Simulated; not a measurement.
# CBrF3 (P2_1/c): the dielectric response by several routes, part 2 of 2

Aim: the electronic dielectric constant of CBrF3 (P2_1/c) by perturbation theory, a sum over states and the RPA step of G0W0.

Linear response on PBE, plane waves, PAW. Known limits of the many-body steps: not at the basis limit; no spin-orbit coupling; coarse k mesh.

So far. Step 2 (Response to a homogeneous field): One over ε∞ averages 0.46, above the quarter of exact exchange in PBE0, which should therefore fall short. Step 3 (Independent-particle spectrum): The sum gives ε∞ = 2.66, 2.63 and 2.33 without local fields.

### 3. Independent-particle spectrum (continued)

Level of this step: independent-particle optics on PBE, plane waves, PAW; PAW set soft_1.

The loss function has structure finer than the step of the table below, so its rows give means over 1 eV, whole bins alone (the curve runs from 0 to 25 eV). Peaks (eV: height): xx 8.2: 0.751, 10.0: 0.529, 14.3: 0.797, 17.7: 0.946, 20.3: 1.30; yy 5.9: 0.289, 8.2: 0.739, 9.9: 0.593, 14.3: 0.878, 17.8: 0.961, 19.9: 1.20; zz 14.5: 0.843, 16.4: 0.613, 17.7: 0.864, 20.0: 1.25.

Independent particles, no local fields, Gaussian width 0.2 eV. The loss function by photon energy; means over each step:

| photon energy (eV) | xx | yy | zz |
| --- | --- | --- | --- |
| 4 | 0 | 0 | 0 |
| 5 | 0.0292 | 0.0182 | 0.0224 |
| 6 | 0.0743 | 0.122 | 0.0193 |
| 7 | 0.0153 | 0.0309 | 0.0165 |
| 8 | 0.269 | 0.260 | 0.0986 |
| 9 | 0.263 | 0.229 | 0.150 |
| 10 | 0.426 | 0.432 | 0.141 |
| 11 | 0.289 | 0.257 | 0.200 |
| 12 | 0.356 | 0.307 | 0.363 |
| 13 | 0.558 | 0.491 | 0.387 |
| 14 | 0.699 | 0.673 | 0.559 |
| 15 | 0.620 | 0.603 | 0.589 |
| 16 | 0.491 | 0.528 | 0.503 |
| 17 | 0.574 | 0.611 | 0.539 |
| 18 | 0.853 | 0.835 | 0.725 |
| 19 | 0.866 | 0.807 | 0.706 |
| 20 | 1.23 | 1.10 | 1.09 |
| 21 | 1.07 | 1.11 | 1.07 |
| 22 | 0.909 | 1.03 | 1.03 |
| 23 | 0.779 | 0.860 | 0.941 |
| 24 | 0.691 | 0.725 | 0.897 |

### 4. RPA screening from the G0W0 run

Now the one-shot GW correction: screening in the RPA, then the self-energy of the levels asked for. This step takes PAW set soft_1 files.

This step: G0W0 on PBE, plane waves, PAW; PAW set soft_1.

The input, input.yaml:

```yaml
crystal:
  lattice:
    - [7.9616, 0.0, 0.0]
    - [0.0, 5.8533, 0.0]
    - [-3.0148630402, 0.0, 7.5675568613]
  atoms:
    - { symbol: C, position: [0.8019228836, 0.1087765861, 0.6875466131] }
    - { symbol: C, position: [0.1980771164, 0.6087765861, 0.8124533869] }
    - { symbol: C, position: [0.1980771164, 0.8912234139, 0.3124533869] }
    - { symbol: C, position: [0.8019228836, 0.3912234139, 0.1875466131] }
    - { symbol: Br, position: [0.6476672577, 0.8868198133, 0.741661624] }
    - { symbol: Br, position: [0.3523327423, 0.3868198133, 0.758338376] }
    - { symbol: Br, position: [0.3523327423, 0.1131801867, 0.258338376] }
    - { symbol: Br, position: [0.6476672577, 0.6131801867, 0.241661624] }
    - { symbol: F, position: [0.9620068759, 0.121725103, 0.8217929354] }
    - { symbol: F, position: [0.0379931241, 0.621725103, 0.6782070646] }
    - { symbol: F, position: [0.0379931241, 0.878274897, 0.1782070646] }
    - { symbol: F, position: [0.9620068759, 0.378274897, 0.3217929354] }
    - { symbol: F, position: [0.7241975736, 0.3156138772, 0.6613413935] }
    - { symbol: F, position: [0.2758024264, 0.8156138772, 0.8386586065] }
    - { symbol: F, position: [0.2758024264, 0.6843861228, 0.3386586065] }
    - { symbol: F, position: [0.7241975736, 0.1843861228, 0.1613413935] }
    - { symbol: F, position: [0.8298667462, 0.0478050269, 0.5413839642] }
    - { symbol: F, position: [0.1701332538, 0.5478050269, 0.9586160358] }
    - { symbol: F, position: [0.1701332538, 0.9521949731, 0.4586160358] }
    - { symbol: F, position: [0.8298667462, 0.4521949731, 0.0413839642] }
kpoints:
  mp_grid: { grid: [2, 2, 2] }
hamiltonian:
  xc: pbe
  pseudopotentials: { kind: paw, paw: { folder: soft_1 } }
scf:
  occupations: { method: fixed }
gw:
  n_empty_bands: 1052
  ecut_chi: 120.0
  qp_bands: [v4, c4]
  qp_kpoints: band_edges
  screening: { model: contour_deformation }
```

Run with:

```bash
> dft run input.yaml --threads 2 --pin off --max-ram 92160MiB --backend cuda --events-out ev --progress --plain --runs-dir out --devices 1 --max-vram 13GiB
```

Numbers of over 12 decimals in the logs are rounded to 6 here.

Log:

```text
GPUs: using 1 of 1 available (devices: 1).
[...]
GPU FFT provider: cuFFT
GPU libraries: cuBLAS 13.8.2, cuFFT 12.4.0, cuSOLVER 12.3.4
Crystal: 20 atoms, lattice volume = 352.661 Å³
Basis set: ecut = 420 eV, 6897 PW (Γ)
Bands: 84, of which v1, the nominal top of the filled ones, is band 64 counted from 1 (63 counted from 0)
Symmetry: 4 space group operations
[...]
k-points: 8
[...]
0    68      5.5727   -11.3782    -3.6231   -17.0967  0.8291     7.7099     7.6682  root
[...]
7    65      5.2538   -10.4724    -3.4923   -15.9416  0.8346     7.2635     7.2307  root
     7    66      5.2538   -10.4724    -3.4923   -15.9416  0.8346     7.2635     7.2307  root
     7    67      5.4070   -11.0222    -3.5507   -16.6250  0.8311     7.4965     7.4591  root
     7    68      5.4070   -11.0222    -3.5507   -16.6250  0.8311     7.4965     7.4591  root
[key lines of the parts left out:]
SCF converged after 10 iterations
Free energy (F): -21830.083603 eV
Fermi energy:    0.045670 eV
```

Run time: 82 s. Hardware: 1 × NVIDIA H100 80GB HBM3 (shared by 6 runs) with 2 threads of AMD EPYC 7R13 (Zen 3), shared host; peak memory 3.2 GiB; 2.4 min of CPU time.

This step gave:

| Quantity | Value |
| --- | --- |
| bands summed | 1116 |
| RPA ε∞ on this mesh (eigenvalues) | 1.945, 2.125, 2.158 |
| plane waves in the screening matrix | 1037 |
| G0W0 gap on the mesh | 9.031 eV |
| k of the valence top | -0.5, -0.5, 0 |
| k of the conduction bottom | 0, 0, 0 |
| starting gap on the mesh | 4.916 eV |
| least direct G0W0 gap on the computed points | 9.084 eV |

The gap on the mesh goes from 4.92 eV to 9.03 eV, a correction of +4.11 eV. Between the two edge states, bare exchange in place of the xc potential would open the gap by 9.58 eV, and correlation takes back 5.46 eV.

Mean over the mesh in bins of 0.25 1/Å. Table of static inverse dielectric function, diagonal by length of q+G:

| length of q+G (Å⁻¹) | static inverse dielectric function, diagonal |
| --- | --- |
| 0.46 | 0.506 |
| 0.74 | 0.544 |
| 0.99 | 0.581 |
| 1.27 | 0.627 |
| 1.52 | 0.674 |
| 1.74 | 0.715 |
| 2.00 | 0.758 |
| 2.25 | 0.793 |
| 2.50 | 0.823 |
| 2.76 | 0.849 |
| 2.99 | 0.868 |
| 3.26 | 0.887 |
| 3.51 | 0.903 |
| 3.76 | 0.916 |
| 4.00 | 0.928 |
| 4.25 | 0.938 |
| 4.50 | 0.947 |
| 4.75 | 0.955 |
| 5.00 | 0.962 |
| 5.25 | 0.968 |
| 5.49 | 0.974 |

### 5. The values together

Times are wall times on 1 × NVIDIA H100 80GB HBM3 (shared by 6 runs) with 2 threads of AMD EPYC 7R13 (Zen 3), shared host, good to a factor of about two.

| method | mesh | ε∞, low | middle | high | mean | time |
| --- | --- | --- | --- | --- | --- | --- |
| perturbation theory (local fields and xc kernel) | 4×4×4 | 2.04 | 2.23 | 2.27 | 2.18 | 72 s |
| sum over states (no local fields) | 4×4×4 | 2.33 | 2.63 | 2.66 | 2.54 | 2 min |
| RPA with local fields, on the GW mesh | 2×2×2 | 1.94 | 2.13 | 2.16 | 2.08 | 82 s |

### 6. Outcome

| Item | Value |
| --- | --- |
| perturbation theory (local fields and xc kernel) | 2.04, 2.23, 2.27 |
| sum over states (no local fields) | 2.33, 2.63, 2.66 |
| RPA with local fields, on the GW mesh | 1.94, 2.13, 2.16 |

Mean Born effective charge: C1 2.38, Br5 -0.21, F9 -0.73, F13 -0.73, F17 -0.72 e. The most distinct maxima of the ε₂ (xx) lie at 5.9, 7.7, 9.2 and 12.1 eV, the highest at 7.7 eV. The most distinct maxima of the loss function (xx) lie at 8.2, 10.0, 14.3, 17.7 and 20.3 eV, the highest at 20.3 eV. The sum without local fields gives 2.54 in the mean against 2.18 by perturbation theory; local fields lower ε∞ and the xc kernel gives part of it back, though the sum also carries the error of its own mesh. The RPA values on the 2×2×2 mesh average 0.95 times those of perturbation theory (means 2.08 and 2.18). Without the xc kernel RPA should lie a little lower, as the mean does. PBE usually puts the gap too low, which tends to raise ε∞. Ions are clamped, so the lattice part of the static constant is not in these numbers.

[Paths, hosts, dates, memory and timing lines, banners, echoed tables and standing remarks are left out of the program output.]

[Logs are printed without paths, hosts, clocks, repeated set-up lines and the standing remarks that a program may print on its own settings, such as how far it seeks lower states.]

[Runs of the session that timed out or met a known fault of the program may be left out.]

[Cells called generated may have been cut or substituted from an entry of the Crystallography Open Database or the Materials Project.]

[Hosts, paths, dates, database ids (printed as entryN), source tags and the programs' standing remarks are cut or masked in the printed files.]
